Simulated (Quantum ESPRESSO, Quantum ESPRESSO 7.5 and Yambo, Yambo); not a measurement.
# Excitons of CuI (Marshite) on ever denser meshes

Aim: follow the lowest exciton of CuI (Marshite) as the mesh is refined.

Method: PBE and many-body steps on it, plane waves, in Quantum ESPRESSO 7.5 and Yambo 5.3.0.

The database entry behind the starting cell differs from later determinations by our own check (about 0.15 % long (mineral sample)), so it need not match the best structure at ambient conditions.

In doubt: a PseudoDojo file used here is known to give poor structures and forces, which bears on pressures, cells, forces and phonons.

### Step 1. The starting structure

Symmetry: F-43m, No. 216, cubic system. Conventional cell: a = 6.063 Å, b = 6.063 Å, c = 6.063 Å, α = 90.00°, β = 90.00°, γ = 90.00°. Nearest to Cu lie 4 I at 2.63 Å. Nearest to I lie 4 Cu at 2.63 Å. Farther neighbours and most contacts between anions are not listed.

The cell and positions come from the Crystallography Open Database and are kept as given unless a step says otherwise. Spin-orbit coupling is left out unless a step names it.

### Step 2. Empty states on the mesh, 4×4×4 mesh, 148 bands

This step: Quantum ESPRESSO 7.5; DFT, PBE, plane waves, norm-conserving pseudopotentials.

The sums over transitions need many empty states on a uniform mesh; this step solves for them.

Contents of pw.in:

```
&control
  calculation = 'nscf'
  prefix = 'x'
  outdir = 'o'
  pseudo_dir = 'pseudo'
/
&system
  ibrav = 0
  nat = 2
  ntyp = 2
  ecutwfc = 84.0
  nbnd = 148
  force_symmorphic = .true.
/
&electrons
  conv_thr = 1e-9
  electron_maxstep = 80
  diago_full_acc = .true.
  diago_thr_init = 5e-6
/
ATOMIC_SPECIES
  Cu 63.546 Cu.upf
  I 126.9 I.upf
CELL_PARAMETERS angstrom
  0.0000000000 3.0315000000 3.0315000000
  3.0315000000 0.0000000000 3.0315000000
  3.0315000000 3.0315000000 0.0000000000
ATOMIC_POSITIONS crystal
  Cu 0.2500000000 0.2500000000 0.2500000000
  I 0.0000000000 0.0000000000 0.0000000000
K_POINTS automatic
  4 4 4 0 0 0
```

Run with:

```
> OMP_NUM_THREADS=1 mpirun -n 8 pw.x -nk 4 -in pw.in > pw.out
```

The log of the run:

```text
Program PWSCF v.7.5 starts

     This program is part of the open-source Quantum ESPRESSO suite
     for quantum simulation of materials; please cite
         "P. Giannozzi et al., J. Phys.:Condens. Matter 21 395502 (2009);
         "P. Giannozzi et al., J. Phys.:Condens. Matter 29 465901 (2017);
         "P. Giannozzi et al., J. Chem. Phys. 152 154105 (2020);
     in publications or presentations arising from this work. More details at

     Atomic positions and unit cell read from directory:
     o/x.save/

     Message from routine setup:
[...]
56.0990  57.0435  57.0435  57.2285  60.2286  60.2286  60.8490  60.8490
     [... 7 further rows ...]
    94.3817  94.3817  94.4709  95.4724  95.4724  95.9094  96.2573  96.2573
    97.2739  98.6976  98.6976  99.4342

          k = 0.3536 0.0000 0.0000 (  4865 PWs)   bands (ev):

     [... further k-points ...]

     highest occupied, lowest unoccupied level (ev):     9.1591   10.2556

     XML data file, pseudopotentials, collected wavefunctions

=------------------------------------------------------------------------------=
   JOB DONE.
=------------------------------------------------------------------------------=
```

Run time: 7 s. Hardware: 8 MPI ranks of AMD EPYC 7B13 (Zen 3), shared host; peak memory 0.69 GiB.

This step gave:

```
gap                                                           : 1.096 eV
k of the valence top                                          : 0, 0, 0
k of the conduction bottom                                    : 0, 0, 0
least direct gap                                              : 1.096 eV
k points computed                                             : 8
lowest point of the top converged band, above the valence top : 86.6450 eV
```

On this mesh the gap is 1.096 eV.

The density comes from a self-consistent run that is not shown.

### Step 3. Conversion and set-up

This step: Yambo 5.3.0; conversion and set-up on PBE, plane waves, norm-conserving pseudopotentials.

The states are converted to the many-body program's format and the q mesh is built.

Run with:

```
> (cd o/x.save; p2y > p2y.log; mv SAVE ../..); yambo > setup.log
```

The log of the run:

```text
 Yambo, version 5.3.0

 [02] CORE Variables Setup
 =========================

  [02.01] Unit cells
  ==================

  Cell kind             :  FCC
  Atoms in the cell     :  Cu  I
  number of Cu atoms    :  1
  number of I  atoms    :  1

  List of atomic masses
  Mass of Cu    :  63.54600
  Mass of I     :  126.9000

  List of atomic coordinates    : [cc]
  Cu1       :  2.864352  2.864352  2.864352  order 1
  I1       :  0.000000  0.000000  0.000000  order 2

  Alat factors          :  5.728705  5.728705  5.728705 [a.u.]
  Direct lattice volume :  376.0099 [a.u.]
[...]
==========================================

 IBZ Q-points                                      :   8
 BZ  Q-points                                      :   64

 K/Q-points units:
 rlu = crystal or reduced units; cc = cartesian coordinates; iku = interal k-units

 Q [1]          [rlu]:  0.000000  0.000000  0.000000
 Q [2]          [rlu]:  0.42768E-17  0.42768E-17  0.25000
 Q [3]          [rlu]: -0.85536E-17 -0.85536E-17 -0.50000
[...]
Q [7]          [rlu]: -0.72444E-17 -0.50000     -0.50000
 Q [8]          [rlu]:  0.250000 -0.500000 -0.250000

  [03.01] X indexes
  =================

   [03.01.01] Sigma indexes
   ========================

 [06] Game Over & Game summary
```

### Step 4. Screening and self-energy, 4×4×4 mesh, 148 bands, screening to 163.3 eV

Now the one-shot GW correction: screening in the RPA, then the self-energy of the levels asked for.

This step: G0W0 on PBE, plane waves, norm-conserving pseudopotentials.

Contents of gw1.in:

```
HF_and_locXC
gw0
dyson
ppa
em1d
rim_cut
RandQpts= 1000000
RandGvec= 1 RL
EXXRLvcs= 84 Ry
VXCRLvcs= 336 Ry
Chimod= "HARTREE"
% BndsRnXp
 1 | 148 |
%
NGsBlkXp= 12 Ry
% LongDrXp
 1 | 1 | 1 |
%
% GbndRnge
 1 | 148 |
%
DysSolver= "n"
ExtendOut
PPAPntXp= 27.21138 eV
% QPkrange
 1 | 1 | 21 | 24 |
%
```

Run with:

```
> OMP_NUM_THREADS=1 mpirun -n 8 yambo -F gw1.in -J gw1 -C gw1 > gw1.log
```

The log of the run:

```text
 Yambo, version 5.3.0

 [02] CORE Variables Setup
 =========================

  [... cell, symmetries and grids as in the set-up ...]

  [02.05] Energies & Occupations
  ==============================

  [X] === General ===
  [X] Electronic Temperature                        :  0.000000  0.000000 [eV K]
  [X] Bosonic    Temperature                        :  0.000000  0.000000 [eV K]
  [X] Finite Temperature mode                       : no
  [X] El. density                                   :  0.78968E+24 [cm-3]
[...]
Sx RL components                                 :   4957

   QP @ state[ 1 ] K range                          :  1  1
   QP @ state[ 1 ] b range                          :  21  24
   GF energies kind                                 : Perdew, Burke & Ernzerhof(X)+Perdew, Burke & Ernzerhof(C)
   GF WF`s kind                                     : Perdew, Burke & Ernzerhof(X)+Perdew, Burke & Ernzerhof(C)
   Xs energies kind                                 : Perdew, Burke & Ernzerhof(X)+Perdew, Burke & Ernzerhof(C)
   Xs WF`s kind                                     : Perdew, Burke & Ernzerhof(X)+Perdew, Burke & Ernzerhof(C)

 [11] Game Over & Game summary
```

This step gave:

```yaml
g0w0_gap_on_the_points_computed: 1.608 eV
starting_gap_on_the_mesh: 1.096 eV
k_of_the_valence_top: 0, 0, 0
k_of_the_conduction_bottom: 0, 0, 0
least_direct_g0w0_gap_on_the_computed_points: 1.608 eV
```

The gap on the mesh goes from 1.10 eV to 1.61 eV, a correction of +0.51 eV.

The gap opens by 0.511 eV; the next steps shift the empty bands rigidly by 0.511 eV. The exciton steps add spin-orbit coupling, which this shift does not hold.

### Step 5. Empty states on the mesh, 4×4×4 mesh, 62 bands

This step: Quantum ESPRESSO 7.5; DFT, PBE with spin-orbit coupling, plane waves, norm-conserving pseudopotentials.

pw.in: that of step 2 with these lines changed.

```diff
@@ -11,4 +11,6 @@
   ecutwfc = 84.0
-  nbnd = 148
+  nbnd = 62
   force_symmorphic = .true.
+  noncolin = .true.
+  lspinorb = .true.
 /
```

Run with:

```
> OMP_NUM_THREADS=1 mpirun -n 8 pw.x -nk 4 -in pw.in > pw.out
```

The log of the run:

```text
[banner, memory and clock lines left out]
Program PWSCF v.7.5 starts

     Atomic positions and unit cell read from directory:
     o/x.save/

     Message from routine setup:
     using ibrav=0 with symmetry is DISCOURAGED, use correct ibrav instead

     bravais-lattice index     =            0
     lattice parameter (alat)  =       8.1016  a.u.
     unit-cell volume          =     376.0099 (a.u.)^3
     number of atoms/cell      =            2
     number of atomic types    =            2
     number of electrons       =        36.00
[...]
25.5102  25.5102  25.7161  25.7171  25.7434  25.7435

          k =-0.3536-0.3536 0.3536 (  4910 PWs)   bands (ev):

  -102.9251-102.9251 -62.1027 -62.1027 -59.5187 -59.5187 -59.5186 -59.5186
[...]
13.9608  13.9608  15.9404  15.9404  17.7009  17.7009  19.5512  19.5512
    19.6516  19.6516  20.8896  20.8896  20.9951  20.9951  21.0186  21.0186
    26.1751  26.1751  28.0730  28.0730  28.1434  28.1435

          k = 0.3536 0.0000 0.0000 (  4865 PWs)   bands (ev):

     [... further k-points ...]

     highest occupied, lowest unoccupied level (ev):     8.7030    9.6454

     XML data file, pseudopotentials, collected wavefunctions
```

It took 4.5 s on 8 MPI ranks; peak memory 0.68 GiB.

Numbers from this step:

* gap: 0.9425 eV
* k of the valence top: 0, 0, 0
* k of the conduction bottom: 0, 0, 0
* least direct gap: 0.9425 eV
* k points computed: 8
* lowest point of the top converged band, above the valence top: 17.04 eV

On this mesh the gap is 0.942 eV.

The density comes from a self-consistent run that is not shown, made with spin-orbit coupling and fully relativistic files.

### Step 6. Conversion and set-up

This step: Yambo 5.3.0; conversion and set-up on PBE with spin-orbit coupling, plane waves, norm-conserving pseudopotentials.

Run with:

```
> (cd o/x.save; p2y > p2y.log; mv SAVE ../..); yambo > setup.log
```

The log of the run:

```text
 Yambo, version 5.3.0

 [02] CORE Variables Setup
 =========================

  [02.01] Unit cells
  ==================

  Cell kind             :  FCC
  Atoms in the cell     :  Cu  I
  number of Cu atoms    :  1
  number of I  atoms    :  1

  List of atomic masses
  Mass of Cu    :  63.54600
  Mass of I     :  126.9000

  List of atomic coordinates    : [cc]
  Cu1       :  2.864352  2.864352  2.864352  order 1
  I1       :  0.000000  0.000000  0.000000  order 2

  Alat factors          :  5.728705  5.728705  5.728705 [a.u.]
  Direct lattice volume :  376.0099 [a.u.]
[...]
==========================================

 IBZ Q-points                                      :   8
 BZ  Q-points                                      :   64

 K/Q-points units:
 rlu = crystal or reduced units; cc = cartesian coordinates; iku = interal k-units

 Q [1]          [rlu]:  0.000000  0.000000  0.000000
 Q [2]          [rlu]:  0.42768E-17  0.42768E-17  0.25000
 Q [3]          [rlu]: -0.85536E-17 -0.85536E-17 -0.50000
[...]
Q [7]          [rlu]: -0.72444E-17 -0.50000     -0.50000
 Q [8]          [rlu]:  0.250000 -0.500000 -0.250000

  [03.01] X indexes
  =================

   [03.01.01] Sigma indexes
   ========================

 [06] Game Over & Game summary
```

(Part 1 of 3 ends here.)

[Paths, hosts, dates, memory and timing lines, banners, echoed tables and standing remarks are left out of the program output.]

[Logs are printed without paths, hosts, clocks, repeated set-up lines and the standing remarks that a program may print on its own settings, such as how far it seeks lower states.]

[Runs of the session that timed out or met a known fault of the program may be left out.]

[Hosts, paths, dates, database ids (printed as entryN), source tags and the programs' standing remarks are cut or masked in the printed files.]
